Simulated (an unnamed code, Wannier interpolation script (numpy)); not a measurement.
# CdAu: Hall response under strain, part 2 of 2

Aim: follow the Hall conductivities of CdAu as the cell is strained.

unnamed code; PBE, plane waves, spinors with spin–orbit coupling; Wannier interpolation.

So far. Step 5 (Self-consistent run, the unnamed code): The run, held to time reversal, converged; its Fermi energy lies at 17.78 eV on this program's zero. Step 6 (Overlaps and projections): The run wrote the overlaps, projections and energies for the next step.

## Step 8: SCF on spinors, the unnamed code

Level of this step: PBE plane-wave DFT on spinors with spin-orbit coupling, PAW potentials (unnamed code).

The cell is changed (volume strain +0.030, counted from the unstrained cell), and the chain is run anew.

The cell differs from the one that the last finished run ended in (a 2.974 → 3.121 Å, b 2.974 → 3.121 Å, c 4.969 → 4.647 Å).

Input file input.yaml:

```yaml
crystal:
  lattice:
    - [3.12093141, 0.0, 0.0]
    - [-1.56046571, 2.70280589, 0.0]
    - [0.0, 0.0, 4.64684226]
  atoms:
    - { symbol: Cd, position: [0.0, 0.0, 0.0] }
    - { symbol: Au, position: [0.33333333, 0.66666667, 0.5] }
kpoints:
  mp_grid: { grid: [8, 8, 5] }
  band_path:
    path:
      - [0.0, 0.0, 0.0]
      - [0.4999999994, -3.0e-10, 0.0]
      - [0.3333333329, 0.3333333334, 0.0]
      - [0.0, 0.0, 0.0]
      - [0.0, 0.0, 0.5]
      - [0.4999999994, -3.0e-10, 0.5]
    npoints: 15
scf:
  occupations: { method: fermi_dirac, width: 0.05 }
  n_extra_bands: 15
  max_iter: 120
hamiltonian:
  xc: pbe
magnetization:
  noncollinear: true
  spin_orbit: true
output:
  write_bands: true
  eigenvalues: true
checkpoint:
  write: ck
```

Launch:

```bash
> dft run input.yaml --threads 4 --pin off --max-ram 9216MiB --backend cpu --events-out ev --progress --plain --runs-dir out
```

Numbers of over 12 decimals in the logs are rounded to 6 here.

What it wrote:

```text
[...]
Crystal: 2 atoms, lattice volume = 39.197 Å³
Basis set: ecut = 420 eV, 759 PW (Γ)
Bands: 54, of which v1, the nominal top of the filled ones, is band 39 counted from 1 (38 counted from 0)
Symmetry: 12 space group operations + 12 with time reversal
[...]
k-points: 30 of 320 (time reversal used)
Projection manifold: j_resolved (fully-relativistic pseudo-atomic orbitals)
[...]
k-point 0: bands = [... 35 lower, 13.3659, 14.0434, 14.0434, 15.8040, 15.8040, 18.7664, 18.7664, 29.6743, ... 11 higher]
  k-point 1: bands = [... 35 lower, 13.2987, 14.0047, 14.0663, 14.1565, 14.1565, 21.1954, 21.1954, 29.7008, ... 11 higher]
  k-point 2: bands = [... 35 lower, 13.3295, 13.5730, 13.5730, 14.0009, 14.0402, 25.0457, 25.0457, 29.0660, ... 11 higher]
  k-point 29: bands = [... 35 lower, 13.5564, 16.9498, 17.0463, 18.1276, 18.2861, 18.7283, 18.9343, 19.9665, ... 11 higher]
[key lines of the parts left out:]
SCF converged after 10 iterations
Magnetization: |M| = 0.0000 μB,  M = (+0.0000, +0.0000, +0.0000) μB
Free energy (F): -21444.143035 eV
Fermi energy:    16.865227 eV
```

Wall time 5.5 s (4 threads of Intel Xeon Platinum 8375C at 2.90GHz (Ice Lake), shared host); peak memory 0.73 GiB; 20 s of CPU time.

This step gave:

- Fermi energy: 16.87 eV

The run, held to time reversal, converged; its Fermi energy lies at 16.87 eV on this program's zero.

## Step 9: Overlaps and projections

The Wannier step is made anew for this run.

Trial orbitals: Cd 5s, Cd 5p, Cd 4d, Au 6s, Au 6p and Au 5d (36 spinor functions). The windows are counted from the Fermi energy of the run before: outer to 34.2 eV above it, frozen to 3.0 eV.

input.yaml, the sections that differ from step 8:

```yaml
kpoints:
  mp_grid: { grid: [8, 8, 5] }
checkpoint:
  read: ck
output:
  wannier:
    kmesh: [5, 5, 3]
    projections:
      - { species: Cd, l: s, shell: 5 }
      - { species: Cd, l: p, shell: 5 }
      - { species: Cd, l: d, shell: 4 }
      - { species: Au, l: s, shell: 6 }
      - { species: Au, l: p, shell: 6 }
      - { species: Au, l: d, shell: 5 }
    seedname: w
    disentanglement: { window: [7.06, 51.09], frozen_window: [7.06, 19.87] }
# crystal, scf, hamiltonian, magnetization: as in step 8
```

What it wrote:

```text
[...]
Crystal: 2 atoms, lattice volume = 39.197 Å³
Basis set: ecut = 420 eV, 759 PW (Γ)
Bands: 54, of which v1, the nominal top of the filled ones, is band 39 counted from 1 (38 counted from 0)
Symmetry: 12 space group operations + 12 with time reversal
[...]
k-points: 30 of 320 (time reversal used)
Projection manifold: j_resolved (fully-relativistic pseudo-atomic orbitals)
[...]
k-point 0: bands = [... 35 lower, 13.3659, 14.0434, 14.0434, 15.8039, 15.8039, 18.7664, 18.7664, 29.6743, ... 11 higher]
  k-point 1: bands = [... 35 lower, 13.2987, 14.0047, 14.0663, 14.1565, 14.1565, 21.1954, 21.1954, 29.7008, ... 11 higher]
  k-point 2: bands = [... 35 lower, 13.3295, 13.5730, 13.5730, 14.0009, 14.0402, 25.0457, 25.0457, 29.0660, ... 11 higher]
  k-point 29: bands = [... 35 lower, 13.5564, 16.9498, 17.0463, 18.1276, 18.2861, 18.7283, 18.9343, 19.9665, ... 11 higher]
[key lines of the parts left out:]
SCF converged after 3 iterations
Magnetization: |M| = 0.0000 μB,  M = (+0.0000, +0.0000, +0.0000) μB
Free energy (F): -21444.143035 eV
Fermi energy:    16.865226 eV
```

The job ended after 12 s (4 threads; peak memory 0.98 GiB).

The run wrote the overlaps, projections and energies for the next step.

## Step 10: Interpolation on dense meshes

The script again builds its own model from the overlaps and sums it.

Input file berry.in:

```
seed = w
model = projections
fermi_energy = 16.86523
temperature = 300
threads = 4
electrons = 23
meshes = 25 25 15  50 50 30  75 75 45
reduce_mesh = true
outer_window = 7.06 51.08
frozen_window = 7.06 19.87
subspace_iterations = 15
spread_steps = 150
start = atomic
l_leaves_out = 2 5  # p shells of the metals
broadening = 0.1
plane = -0.5 -0.5 -0.0  1 0 0  0 1 0
plane_points = 61
node_window = 0.2
node_mesh = 14
bands_file = bands.tsv
path = 0 0 0  0.5 -3e-10 0  0.33333333 0.33333333 0  0 0 0  0 0 0.5  0.5 -3e-10 0.5
check_window = 1.5
```

Launch:

```bash
> python berry.py berry.in
```

What it wrote:

```text
Wannier interpolation of Berry-phase quantities

 bands 89, functions 36, k-points 75 (5 5 3), neighbours 8
 states in the outer window: 68 to 72; frozen: 24 to 26
 subspace: Omega_I = 26.6834 A^2 after 15 iterations; least singular value of the projections 1.18e-01; spread descent 150 steps; share on the trial orbitals 0.9902
 total spread 34.2562 A^2
   n      centre (A)                     spread (A^2)
   1    0.6884    0.3309    0.0472     1.0987
   2    0.6886    0.3273    0.0419     1.0989
   3    0.0003    0.2114   -0.2920     0.8672
   4    0.0015    0.2066   -0.2826     0.8440
   5   -0.6489    0.4021    0.0628     1.0737
   6   -0.6492    0.4009    0.0559     1.0729
[...]
sums are averaged over 24 operations of the point group (12 with time reversal)
 Fermi level of the model for 23 electrons at 300 K: 16.8140 eV (-51 meV from the typed one)

 bands on the path within 1.5 eV of the Fermi level: miss against the run's own, r.m.s. 83.7 meV, largest 368 meV (235 levels)
 model ready after 21 s

 anomalous Hall conductivity at the Fermi level (S/cm)
   mesh            T = 0: yz          zx          xy    |  T: yz          zx          xy       seconds   points summed
   25   25   15          0.0         0.0         0.0  |         0.0         0.0         0.0       6.8      9375
   50   50   30          0.0         0.0         0.0  |         0.0         0.0         0.0       4.6      6300
   75   75   45          0.0         0.0         0.0  |         0.0         0.0         0.0      10.7     16200
 mesh 25 25 15: spin Hall z:xy x:yz y:zx     555.0     258.2     141.0; orbital     228.9     -36.2    -110.7; Nernst   0.000   0.000   0.000
 mesh 50 50 30: spin Hall z:xy x:yz y:zx     563.9     245.7      29.1; orbital     229.1     -36.4    -146.2; Nernst   0.000   0.000   0.000
 mesh 75 75 45: spin Hall z:xy x:yz y:zx     609.3     186.4      97.4; orbital     238.2     -44.2    -141.0; Nernst   0.000   0.000   0.000
 largest part removed by the averaging on the shifted mesh 25 25 15 (noise of model and mesh): ahc 17, shc 92, ohc 24

 at the Fermi level, T = 300 K: states below 22.998, density of states 0.636 /eV a cell
[...]
plasma energies xx yy zz (eV):    7.990    7.990    8.800
[...]
spin Hall conductivity ((hbar/e) S/cm); rows current, columns field
   x         0.0        0.0        0.0
             0.0        0.0      186.4
             0.0      -97.4        0.0
   y         0.0        0.0     -186.4
             0.0        0.0        0.0
            97.4        0.0        0.0
   z         0.0      609.3        0.0
          -609.3        0.0        0.0
             0.0        0.0        0.0
 orbital (atom-centred) Hall conductivity ((hbar/e) S/cm); rows current, columns field
   x         0.0        0.0        0.0
             0.0        0.0      -44.2
             0.0      141.0        0.0
   y         0.0        0.0       44.2
             0.0        0.0        0.0
          -141.0        0.0        0.0
   z         0.0      238.2        0.0
          -238.2        0.0        0.0
             0.0        0.0        0.0
[...]
curvature map on 61 x 61 points: largest |Omega| x y z (A^2)        9.1       15.3      319.9

 touching points of neighbouring bands within 0.2 eV: 0 found (1 s; the search isn't exhaustive)
    k (fractional)              lower band  E-EF (eV)  Chern number

 done after 47 s
```

It took 48 s on 4 threads; peak memory 0.42 GiB.

The model misses the run's bands near the Fermi energy by more than 50 meV r.m.s. or 400 meV, so its sums are not taken as properties.

Numbers from this step:

```yaml
least_singular_value_of_the_projections: 0.1177
miss_along_the_path_near_the_fermi_energy_r_m_s: 0.08369 eV
miss_along_the_path_near_the_fermi_energy_largest: 0.3683 eV
```

## Step 11: Results

```
comparison : none obtained
```

Fewer than two runs gave values that stand (unstrained: the model missed its limits, axial strain +0.080: the model missed its limits and volume strain +0.030: the model missed its limits), so the series gives no comparison.

[Logs and program files are shortened in this print: banners, set-up blocks, solver, clock and traceback lines can be left out without a mark of their own.]

[Logs are printed without paths, hosts, clocks, repeated set-up lines and the standing remarks that a program may print on its own settings, such as how far it seeks lower states.]

[Hosts, paths, dates, database ids (printed as entryN), source tags and the programs' standing remarks are cut or masked in the printed files.]

[Where a cell is said to come from a database of computed structures, the database is the Materials Project.]

[Lattice constants of own cells that a recipe calls measured were typed without a cited source.]
